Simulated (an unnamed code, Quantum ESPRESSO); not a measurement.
# BN (F-43m): zone-centre phonons, part 2 of 3

Wanted: the vibrations of BN (F-43m) at Γ, by two programs.

Quantum ESPRESSO 7.5; DFT LDA, scalar-relativistic, plane waves, GBRV ultrasoft pseudopotentials.

So far. Step 2 (A probe with smearing): A gap of 4.3 eV opens on this mesh, so the crystal is taken as an insulator; the start stands at -13 GPa. Step 4 (Ground state): The cell stands at 0.079 GPa, close enough for phonons.

## (5) Zone-centre response

At q = 0 one unit cell holds all displacements; symmetry groups them into irreducible representations that are solved one by one. The response to a field gives ε∞ and the Born charges, which polar modes need.

ph.in reads:

```
phonons
&INPUTPH
  prefix = 'x'
  outdir = './tmp'
  fildyn = 'g.dyn'
  tr2_ph = 1.0d-18
  epsil  = .true.
/
0.000000000000 0.000000000000 0.000000000000
```

The run is started by

```
OMP_NUM_THREADS=1 mpirun -n 2 ph.x -nk 2 -in ph.in > ph.out
```

The log of the run:

```text
[banners, grids, parts of the stress and lines that vanish by symmetry left out]
[banner, memory and clock lines left out]
Program PHONON v.7.5

     ./tmp/x.save/

     IMPORTANT: XC functional enforced from input :
     Exchange-correlation= PZ
                           (   1   1   0   0   0   0   0)
     Any further DFT definition will be discarded
     Please, verify this is what you really want

     G-vector sticks info

     Reading collected, re-writing distributed wavefunctions in ./tmp/

     Number and degeneracy of irreps per q-point
       N         xq(1)         xq(2)         xq(3)   N irreps
       1   0.000000000   0.000000000   0.000000000       2
        3   3

     Calculation of q =    0.0000000   0.0000000   0.0000000

     phonons

     bravais-lattice index     =            2
     lattice parameter (alat)  =       6.7735  a.u.
     unit-cell volume          =      77.6937 (a.u.)^3
     number of atoms/cell      =            2
     number of atomic types    =            2
     kinetic-energy cut-off    =      45.0000  Ry
     charge density cut-off    =     270.0000  Ry
     convergence threshold     =      1.0E-18
     beta                      =       0.7000
     number of iterations used =            4
     Exchange-correlation= PZ
                           (   1   1   0   0   0   0   0)

     celldm(1)=    6.77353  celldm(2)=    0.00000  celldm(3)=    0.00000
     celldm(4)=    0.00000  celldm(5)=    0.00000  celldm(6)=    0.00000

     crystal axes: (cart. coord. in units of alat)
               a(1) = ( -0.5000  0.0000  0.5000 )
               a(2) = (  0.0000  0.5000  0.5000 )
               a(3) = ( -0.5000  0.5000  0.0000 )

     reciprocal axes: (cart. coord. in units 2 pi/alat)
               b(1) = ( -1.0000 -1.0000  1.0000 )
               b(2) = (  1.0000  1.0000  1.0000 )
               b(3) = ( -1.0000  1.0000 -1.0000 )

     Atoms inside the unit cell:

     Cartesian axes

     site n.  atom      mass           positions (alat units)
        1  B      10.8100   tau(    1) = (    0.00000    0.00000    0.00000  )
        2  N      14.0070   tau(    2) = (   -0.75000    0.75000    0.75000  )

     Computing dynamical matrix for
                    q = (   0.0000000   0.0000000   0.0000000 )

     25 Sym.Ops. (with q -> -q+G )

     G cutoff =  313.7866  (   5817 G-vectors)     FFT grid: ( 25, 25, 25)
     G cutoff =  209.1911  (   3143 G-vectors)  smooth grid: ( 24, 24, 24)
     number of k points=    72
                       cart. coord. in units 2pi/alat
        k(    1) = (   0.0000000   0.0000000   0.0000000), wk =   0.0011574
        k(    2) = (  -0.0833333   0.0833333  -0.0833333), wk =   0.0092593
        k(    3) = (  -0.1666667   0.1666667  -0.1666667), wk =   0.0092593
        [... further k-points left out ...]

     PseudoPot. # 1 for B  read from file:
     ./pseudo/B.upf
     Pseudo is Ultrasoft + core correction, Zval =  3.0
     Using radial grid of  781 points,  4 beta functions with:
                l(1) =   0
                l(2) =   0
                l(3) =   1
                l(4) =   1
     Q(r) pseudized with  8 coefficients,  rinner =    1.100   1.100   1.100

     PseudoPot. # 2 for N  read from file:
     ./pseudo/N.upf
     Pseudo is Ultrasoft + core correction, Zval =  5.0
     Using radial grid of  729 points,  4 beta functions with:
                l(1) =   0
                l(2) =   0
                l(3) =   1
                l(4) =   1
     Q(r) pseudized with  8 coefficients,  rinner =    0.900   0.900   0.900

     Mode symmetry, T_d (-43m)  point group:

     Electric field:
     Dielectric constant
     Born effective charges as d Force / d E

     Atomic displacements:
     There are    2 irreducible representations

     Representation     1      3 modes -  To be done

     Representation     2      3 modes -  To be done

     Alpha used in Ewald sum =   2.8000

     Electric Fields Calculation

      iter #   1   av.it.:   4.9
      thresh= 1.000E-02 alpha_mix =  0.700 |ddv_scf|^2 =  3.231E-08

      iter #   2   av.it.:   8.8
      thresh= 1.798E-05 alpha_mix =  0.700 |ddv_scf|^2 =  2.901E-10

      iter #   3   av.it.:   8.9
      thresh= 1.703E-06 alpha_mix =  0.700 |ddv_scf|^2 =  1.421E-11

      iter #   4   av.it.:   9.1
      thresh= 3.769E-07 alpha_mix =  0.700 |ddv_scf|^2 =  4.286E-14

      iter #   5   av.it.:   8.5
      thresh= 2.070E-08 alpha_mix =  0.700 |ddv_scf|^2 =  1.182E-16

      iter #   6   av.it.:   8.7
      thresh= 1.087E-09 alpha_mix =  0.700 |ddv_scf|^2 =  5.223E-19

     End of electric fields calculation

          Dielectric constant in cartesian axis

          (       4.563980443       0.000000000       0.000000000 )
          (       0.000000000       4.563980443      -0.000000000 )
          (      -0.000000000      -0.000000000       4.563980443 )

          Effective charges (d Force / dE) in cartesian axis without acoustic sum rule applied (asr)

           atom    1  B     Mean Z*:        1.87757
      Ex  (        1.87757        0.00000        0.00000 )
      Ey  (        0.00000        1.87757        0.00000 )
      Ez  (        0.00000        0.00000        1.87757 )
           atom    2  N     Mean Z*:       -1.87995
      Ex  (       -1.87995       -0.00000        0.00000 )
      Ey  (       -0.00000       -1.87995        0.00000 )
      Ez  (        0.00000        0.00000       -1.87995 )

          Effective charges Sum: Mean:       -0.00239
             -0.00239       -0.00000        0.00000
             -0.00000       -0.00239        0.00000
              0.00000        0.00000       -0.00239

          Effective charges (d Force / dE) in cartesian axis with asr applied:
           atom    1  B     Mean Z*:        1.87876
      E*x (        1.87876        0.00000       -0.00000 )
      E*y (        0.00000        1.87876       -0.00000 )
      E*z (       -0.00000       -0.00000        1.87876 )
           atom    2  N     Mean Z*:       -1.87876
      E*x (       -1.87876       -0.00000        0.00000 )
      E*y (       -0.00000       -1.87876        0.00000 )
      E*z (        0.00000        0.00000       -1.87876 )

     Representation #   1 modes #   1   2   3

     Self-consistent Calculation

      iter #   1   av.it.:   5.8
      thresh= 1.000E-02 alpha_mix =  0.700 |ddv_scf|^2 =  1.569E-06

      iter #   2   av.it.:   9.0
      thresh= 1.253E-04 alpha_mix =  0.700 |ddv_scf|^2 =  1.111E-09

      iter #   3   av.it.:   9.0
      thresh= 3.333E-06 alpha_mix =  0.700 |ddv_scf|^2 =  4.921E-11

      iter #   4   av.it.:   8.9
      thresh= 7.015E-07 alpha_mix =  0.700 |ddv_scf|^2 =  6.046E-13

      iter #   5   av.it.:   8.9
      thresh= 7.776E-08 alpha_mix =  0.700 |ddv_scf|^2 =  2.684E-15

      iter #   6   av.it.:   8.9
      thresh= 5.181E-09 alpha_mix =  0.700 |ddv_scf|^2 =  5.071E-18

      iter #   7   av.it.:   8.7
      thresh= 2.252E-10 alpha_mix =  0.700 |ddv_scf|^2 =  2.600E-19

     End of self-consistent calculation

     Convergence has been achieved

     Representation #   2 modes #   4   5   6

     Self-consistent Calculation

      iter #   1   av.it.:   5.5
      thresh= 1.000E-02 alpha_mix =  0.700 |ddv_scf|^2 =  6.903E-08

      iter #   2   av.it.:   9.1
      thresh= 2.627E-05 alpha_mix =  0.700 |ddv_scf|^2 =  3.893E-09

      iter #   3   av.it.:   8.8
      thresh= 6.239E-06 alpha_mix =  0.700 |ddv_scf|^2 =  5.757E-11

      iter #   4   av.it.:   8.9
      thresh= 7.587E-07 alpha_mix =  0.700 |ddv_scf|^2 =  1.281E-13

      iter #   5   av.it.:   9.2
      thresh= 3.580E-08 alpha_mix =  0.700 |ddv_scf|^2 =  1.788E-15

      iter #   6   av.it.:   9.2
      thresh= 4.228E-09 alpha_mix =  0.700 |ddv_scf|^2 =  4.127E-18

      iter #   7   av.it.:   8.9
      thresh= 2.032E-10 alpha_mix =  0.700 |ddv_scf|^2 =  2.739E-19

     End of self-consistent calculation

     Convergence has been achieved

     Number of q in the star =    1
     List of q in the star:
          1   0.000000000   0.000000000   0.000000000

          Dielectric constant in cartesian axis

          (       4.563980443       0.000000000       0.000000000 )
          (       0.000000000       4.563980443      -0.000000000 )
          (      -0.000000000      -0.000000000       4.563980443 )

          Effective charges (d Force / dE) in cartesian axis without acoustic sum rule applied (asr)

           atom    1  B     Mean Z*:        1.87757
      Ex  (        1.87757        0.00000        0.00000 )
      Ey  (        0.00000        1.87757        0.00000 )
      Ez  (        0.00000        0.00000        1.87757 )
           atom    2  N     Mean Z*:       -1.87995
      Ex  (       -1.87995       -0.00000        0.00000 )
      Ey  (       -0.00000       -1.87995        0.00000 )
      Ez  (        0.00000        0.00000       -1.87995 )

          Effective charges Sum: Mean:       -0.00239
             -0.00239       -0.00000        0.00000
             -0.00000       -0.00239        0.00000
              0.00000        0.00000       -0.00239

          Effective charges (d Force / dE) in cartesian axis with asr applied:
           atom    1  B     Mean Z*:        1.87876
      E*x (        1.87876        0.00000       -0.00000 )
      E*y (        0.00000        1.87876       -0.00000 )
      E*z (       -0.00000       -0.00000        1.87876 )
           atom    2  N     Mean Z*:       -1.87876
      E*x (       -1.87876       -0.00000        0.00000 )
      E*y (       -0.00000       -1.87876        0.00000 )
      E*z (        0.00000        0.00000       -1.87876 )

     Diagonalizing the dynamical matrix

     q = (    0.000000000   0.000000000   0.000000000 )

 **************************************************************************
     freq (    1) =      -0.212530 [THz] =      -7.089243 [cm-1]
     freq (    2) =      -0.212530 [THz] =      -7.089243 [cm-1]
     freq (    3) =      -0.212530 [THz] =      -7.089243 [cm-1]
     freq (    4) =      32.023656 [THz] =    1068.194185 [cm-1]
     freq (    5) =      32.023656 [THz] =    1068.194185 [cm-1]
     freq (    6) =      32.023656 [THz] =    1068.194185 [cm-1]
 **************************************************************************

     Mode symmetry, T_d (-43m)  point group:

     freq (   1-   3) =         -7.1  [cm-1]   --> T_2  G_15 P_4   I+R
     freq (   4-   6) =       1068.2  [cm-1]   --> T_2  G_15 P_4   I+R
```

Numbers from this step:

| Quantity | Value |
| --- | --- |
| miss of the charge sum rule | 0.002380 e |
| largest acoustic frequency at the zone centre before the sum rule | -7.09 cm⁻¹ |
| highest optical zone-centre mode (no LO-TO term) | 1068 cm⁻¹ |
| lowest optical zone-centre mode | 1068 cm⁻¹ |
| mean high-frequency dielectric constant | 4.564 |
| largest Born charge in size (third of the trace) | 1.88 e |

Born charge (rows field, columns displacement), before the sum rule (e), principal values of the symmetric part by kind of site:

| atom | atoms with these values | low | middle | high | mean |
| --- | --- | --- | --- | --- | --- |
| B1 | 1 | 1.88 | 1.88 | 1.88 | 1.88 |
| N2 | 1 | -1.88 | -1.88 | -1.88 | -1.88 |

In full for N2:

```
-1.88  0.00  0.00
 0.00 -1.88  0.00
 0.00  0.00 -1.88
```

High-frequency dielectric tensor:

```
4.56 0.00 0.00
0.00 4.56 0.00
0.00 0.00 4.56
```

The acoustic modes at Γ come out as far as 7.1 cm⁻¹ from zero, where they should vanish, a small numerical error; the Born charges miss their sum rule by 0.0024 e, which is good.

## (6) Zone-centre analysis

A rigid shift of the crystal must cost nothing, but grids and finite bases break this; the acoustic sum rule is imposed before the matrix is diagonalised again. With Born charges the intensities follow, and the static dielectric tensor.

dynmat.in reads:

```
&INPUT
  fildyn = 'g.dyn'
  asr    = 'simple'
  fileig = 'dynmat.eig'
  lperm  = .true.
/
```

The run is started by

```
dynmat.x -in dynmat.in > dynmat.out
```

The log of the run:

```text
[banner, memory and clock lines left out]
Program DYNMAT v.7.5

     Reading Dynamical Matrix from file g.dyn
     ...Force constants read
     ...epsilon and Z* read
     A direction for q was not specified:TO-LO splitting will be absent

     Polarizability (A^3 units)
     multiply by 0.457040 for Clausius-Mossotti correction
         3.265235    0.000000   -0.000000
         0.000000    3.265235   -0.000000
         0.000000   -0.000000    3.265235

     IR activities are in (D/A)^2/amu units

# mode   [cm-1]    [THz]      IR
    1      0.00    0.0000    0.0000
    2      0.00    0.0000    0.0000
    3      0.00    0.0000    0.0000
    4   1068.20   32.0239   13.3472
    5   1068.20   32.0239   13.3472
    6   1068.20   32.0239   13.3472

Electronic dielectric permittivity tensor (relative, adimensional)
         4.563980    0.000000   -0.000000
         0.000000    4.563980   -0.000000
         0.000000   -0.000000    4.563980

 ... with zone-center polar mode contributions
         6.730915    0.000000    0.000000
         0.000000    6.730915    0.000000
         0.000000    0.000000    6.730915
```

This step gave:

| Quantity | Value |
| --- | --- |
| mean static dielectric constant | 6.731 |

Unit eigenvectors of the mass-weighted matrix after the sum rule; no LO-TO term. Modes at Γ, with each element's share of the kinetic energy:

```
mode  frequency (cm⁻¹)  symmetry  B %  N %
   1               0.0  acoustic   44   56
   2               0.0  acoustic   44   56
   3               0.0  acoustic   44   56
   4            1068.2        T2   56   44
   5            1068.2        T2   56   44
   6            1068.2        T2   56   44
```

Displacements in mode 5 (1068.2 cm⁻¹), the largest set to 1:
```
B1   0.00  0.00  1.00
N2   0.00  0.00 -0.77
```

Degenerate modes summed, no LO-TO term. Lines of the infrared spectrum (strongest = 100):

```
position (cm⁻¹)  lines merged  label  IR intensity, relative
           1068             3     T2                     100
```

Static dielectric tensor (ions relaxed, fixed cell):

```
6.73 0.00 0.00
0.00 6.73 0.00
0.00 0.00 6.73
```

The rule moves no optical mode by more than 0.1 cm⁻¹.

## (7) Sum rules set otherwise (asr no)

Without the rule the raw error of the acoustic modes shows.

dynmat.in reads:

```
&INPUT
  fildyn = 'g.dyn'
  asr    = 'no'
  fileig = 'dynmat.eig'
  lperm  = .true.
/
```

The run is started by

```
dynmat.x -in dynmat.in > dynmat.out
```

The log of the run:

```text
[banner, memory and clock lines left out]
Program DYNMAT v.7.5

     Reading Dynamical Matrix from file g.dyn
     ...Force constants read
     ...epsilon and Z* read
     A direction for q was not specified:TO-LO splitting will be absent

     Polarizability (A^3 units)
     multiply by 0.457040 for Clausius-Mossotti correction
         3.265235    0.000000   -0.000000
         0.000000    3.265235   -0.000000
         0.000000   -0.000000    3.265235

     IR activities are in (D/A)^2/amu units

# mode   [cm-1]    [THz]      IR
    1     -7.09   -0.2125    0.0000
    2     -7.09   -0.2125    0.0000
    3     -7.09   -0.2125    0.0000
    4   1068.19   32.0237   13.3450
    5   1068.19   32.0237   13.3450
    6   1068.19   32.0237   13.3450

Electronic dielectric permittivity tensor (relative, adimensional)
         4.563980    0.000000   -0.000000
         0.000000    4.563980   -0.000000
         0.000000   -0.000000    4.563980

 ... with zone-center polar mode contributions
         6.730600    0.000000    0.000000
         0.000000    6.730600    0.000000
         0.000000    0.000000    6.730600
```

Zone-centre frequencies as printed; negative means imaginary. Modes:

```
mode  frequency (cm⁻¹)
   1             -7.09
   2             -7.09
   3             -7.09
   4              1068
   5              1068
   6              1068
```

Against the first rule no mode moves by more than 7.1 cm⁻¹.

## (8) Sum rules set otherwise: a sum rule for molecules or wires on a crystal

This rule also removes rotations, which suits molecules and not a crystal; it is tried to see the harm.

dynmat.in reads:

```
&INPUT
  fildyn = 'g.dyn'
  asr    = 'zero-dim'
  fileig = 'dynmat.eig'
  lperm  = .true.
/
```

The run is started by

```
dynmat.x -in dynmat.in > dynmat.out
```

The log of the run:

```text
[banner, memory and clock lines left out]
Program DYNMAT v.7.5

     Reading Dynamical Matrix from file g.dyn
     ...Force constants read
     ...epsilon and Z* read
     Acoustic Sum Rule: || Z*(ASR) - Z*(orig)|| =    3.757522E+00
     Acoustic Sum Rule: ||dyn(ASR) - dyn(orig)||=    1.490311E+00
     A direction for q was not specified:TO-LO splitting will be absent

     Polarizability (A^3 units)
     multiply by 0.457040 for Clausius-Mossotti correction
         3.265235    0.000000   -0.000000
         0.000000    3.265235   -0.000000
         0.000000   -0.000000    3.265235

     IR activities are in (D/A)^2/amu units

# mode   [cm-1]    [THz]      IR
    1     -0.00   -0.0000    0.0000
    2     -0.00   -0.0000    0.0000
    3      0.00    0.0000    0.0000
    4      0.00    0.0000    0.0000
    5      0.00    0.0000    0.0000
    6   1068.18   32.0232   13.3472

Electronic dielectric permittivity tensor (relative, adimensional)
         4.563980    0.000000   -0.000000
         0.000000    4.563980   -0.000000
         0.000000   -0.000000    4.563980

 ... with zone-center polar mode contributions
         5.286324   -0.722344   -0.722344
        -0.722344    5.286324    0.722344
        -0.722344    0.722344    5.286324
```

The run ended normally, but on settings that are not sound.

The fault: a sum rule for molecules or wires on a crystal; 2 optical modes are projected out to zero frequency, as if they were rotations, and the static dielectric tensor is spoilt.

For a crystal the rule has to be 'simple' or 'crystal'.

Zone-centre frequencies as printed; negative means imaginary. Modes:

```csv
mode,frequency (cm⁻¹)
1,0
2,0
3,0
4,0
5,0
6,1068
```

## (9) Modes along a direction of q (1 0 0)

A longitudinal polar mode sets up a macroscopic field that stiffens it; the term hangs on the direction from which q goes to zero.

dynmat.in reads:

```
&INPUT
  fildyn = 'g.dyn'
  asr    = 'simple'
  fileig = 'dynmat.eig'
  q(1)   = 1.0
  q(2)   = 0.0
  q(3)   = 0.0
/
```

The run is started by

```
dynmat.x -in dynmat.in > dynmat.out
```

The log of the run:

```text
[banner, memory and clock lines left out]
Program DYNMAT v.7.5

     Reading Dynamical Matrix from file g.dyn
     ...Force constants read
     ...epsilon and Z* read

     Polarizability (A^3 units)
     multiply by 0.457040 for Clausius-Mossotti correction
         3.265235    0.000000   -0.000000
         0.000000    3.265235   -0.000000
         0.000000   -0.000000    3.265235

     IR activities are in (D/A)^2/amu units

# mode   [cm-1]    [THz]      IR
    1      0.00    0.0000    0.0000
    2      0.00    0.0000    0.0000
    3      0.00    0.0000    0.0000
    4   1068.20   32.0239   13.3472
    5   1068.20   32.0239   13.3472
    6   1297.24   38.8902   13.3472
```

Numbers from this step:

```
highest mode moved by the LO-TO term : 1297 cm⁻¹
```

Zone-centre frequencies as printed; negative means imaginary. Modes:

| mode | frequency (cm⁻¹) |
| --- | --- |
| 1 | 0 |
| 2 | 0 |
| 3 | 0 |
| 4 | 1068 |
| 5 | 1068 |
| 6 | 1297 |

The field moves one mode, from 1068 to 1297 cm⁻¹; the others stay.

(Continued in part 3 of 3.)

[Host names and launcher messages were left out of these logs when they were recorded.]

[Logs are printed without paths, hosts, clocks, repeated set-up lines and the standing remarks that a program may print on its own settings, such as how far it seeks lower states.]

[Hosts, paths, dates, database ids (printed as entryN), source tags and the programs' standing remarks are cut or masked in the printed files.]
